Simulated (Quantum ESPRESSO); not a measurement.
Some values are withheld and marked by numbers in brackets.

```json
{"subject": "Monolayer ZrBrN: surface electronic structure", "lattice_ang": [[3.5653, 0.0, 0.0], [0.0, 4.0737, 0.0], [0.0, 0.0, 21.0907]], "atoms": [["Br", 0.5, 0.5, 0.6401], ["Zr", 0.0, 0.5, 0.5418], ["N", 0.0, 0.0, 0.5135], ["N", 0.5, 0.5, 0.4865], ["Zr", 0.5, 0.0, 0.4582], ["Br", 0.0, 0.0, 0.3599]], "method": "DFT, PBEsol, plane waves, ultrasoft GBRV pseudopotentials, scalar-relativistic", "program": "Quantum ESPRESSO 7.5", "settings_of_one_run": "cutoff 544.2 eV, 8×6×1 k-mesh, fd occupations, smearing width 0.02 eV, gbrv-pbesol-1.5, 33 bands, photon energies (21.2, 150, 1486.7, 9251.7) eV, gaussian fwhm 0.6 eV, lorentzian fwhm at zero 0.1 eV, lorentzian slope 0.05 eV per eV, sample temperature 77 K, light linear, emission gaussian fwhm 0.2 eV, emission angle 30 deg from the normal, DOS method Gaussian", "notes": "At 1486.7 eV the valence spectrum has its highest listed peak within 13 eV at 1.6 eV (Br 4p), and the deeper Zr 4p line at 26.3 eV is higher still (without the spin–orbit splitting that a measurement shows). The affinity uses the Kohn–Sham gap, which is too small, so the true affinity is lower and the true ionisation potential usually higher.", "results": {"ionisation_potential": "[1]", "electron_affinity_kohn_sham": "4.56 eV"}}
```

Q: Give the missing entries.

[1] ionisation potential (ZrBrN): 6.36 eV. The valence top of monolayer ZrBrN lies 6.36 eV below the vacuum and the lowest empty level 4.56 eV.

Wall times in the study that this comes from, which may hold more runs than are used here (ZrBrN, 6 atoms, cutoff 544.2 eV), on shared hosts:

| program | run | level | k-mesh | hardware | runs | wall time |
| --- | --- | --- | --- | --- | --- | --- |
| Quantum ESPRESSO's pw.x | SCF | PBEsol | 6×6×4 | 4 MPI ranks of AMD EPYC 9R14 (Zen 4) | 1 | 24 s |
| Quantum ESPRESSO's pw.x | cell relaxation | PBEsol+D3(BJ) | 6×6×1 | 4 MPI ranks of AMD EPYC 9R14 (Zen 4) | 1 | 6.8 min |
| Quantum ESPRESSO's pw.x | SCF | PBEsol | 8×6×1 | 4 MPI ranks of AMD EPYC 9R14 (Zen 4) | 2 | 43 to 58 s each |
| Quantum ESPRESSO's pp.x and average.x | post-processing | PBEsol | 8×6×1 | 1 thread of AMD EPYC 9R14 (Zen 4) | 1 | 5.2 s |
| Quantum ESPRESSO's projwfc.x | projections | PBEsol | 8×6×1 | 4 MPI ranks of AMD EPYC 9R14 (Zen 4) | 1 | 2.8 s |
| Quantum ESPRESSO's pw.x | bands at fixed density | PBEsol | – | 4 MPI ranks of AMD EPYC 9R14 (Zen 4) | 2 | 57 to 77 s each |

Each time is that of one step. Some steps read the files of earlier runs, which need not all be listed here.

[Logs are printed without paths, hosts, clocks, repeated set-up lines and the standing remarks that a program may print on its own settings, such as how far it seeks lower states.]

[Hosts, paths, dates, database ids (printed as entryN), source tags and the programs' standing remarks are cut or masked in the printed files.]

[Maps of the electrostatic potential energy from the unnamed code leave out the sawtooth potential of an applied field or a dipole correction, so their vacuum need not be flat; work functions include it.]
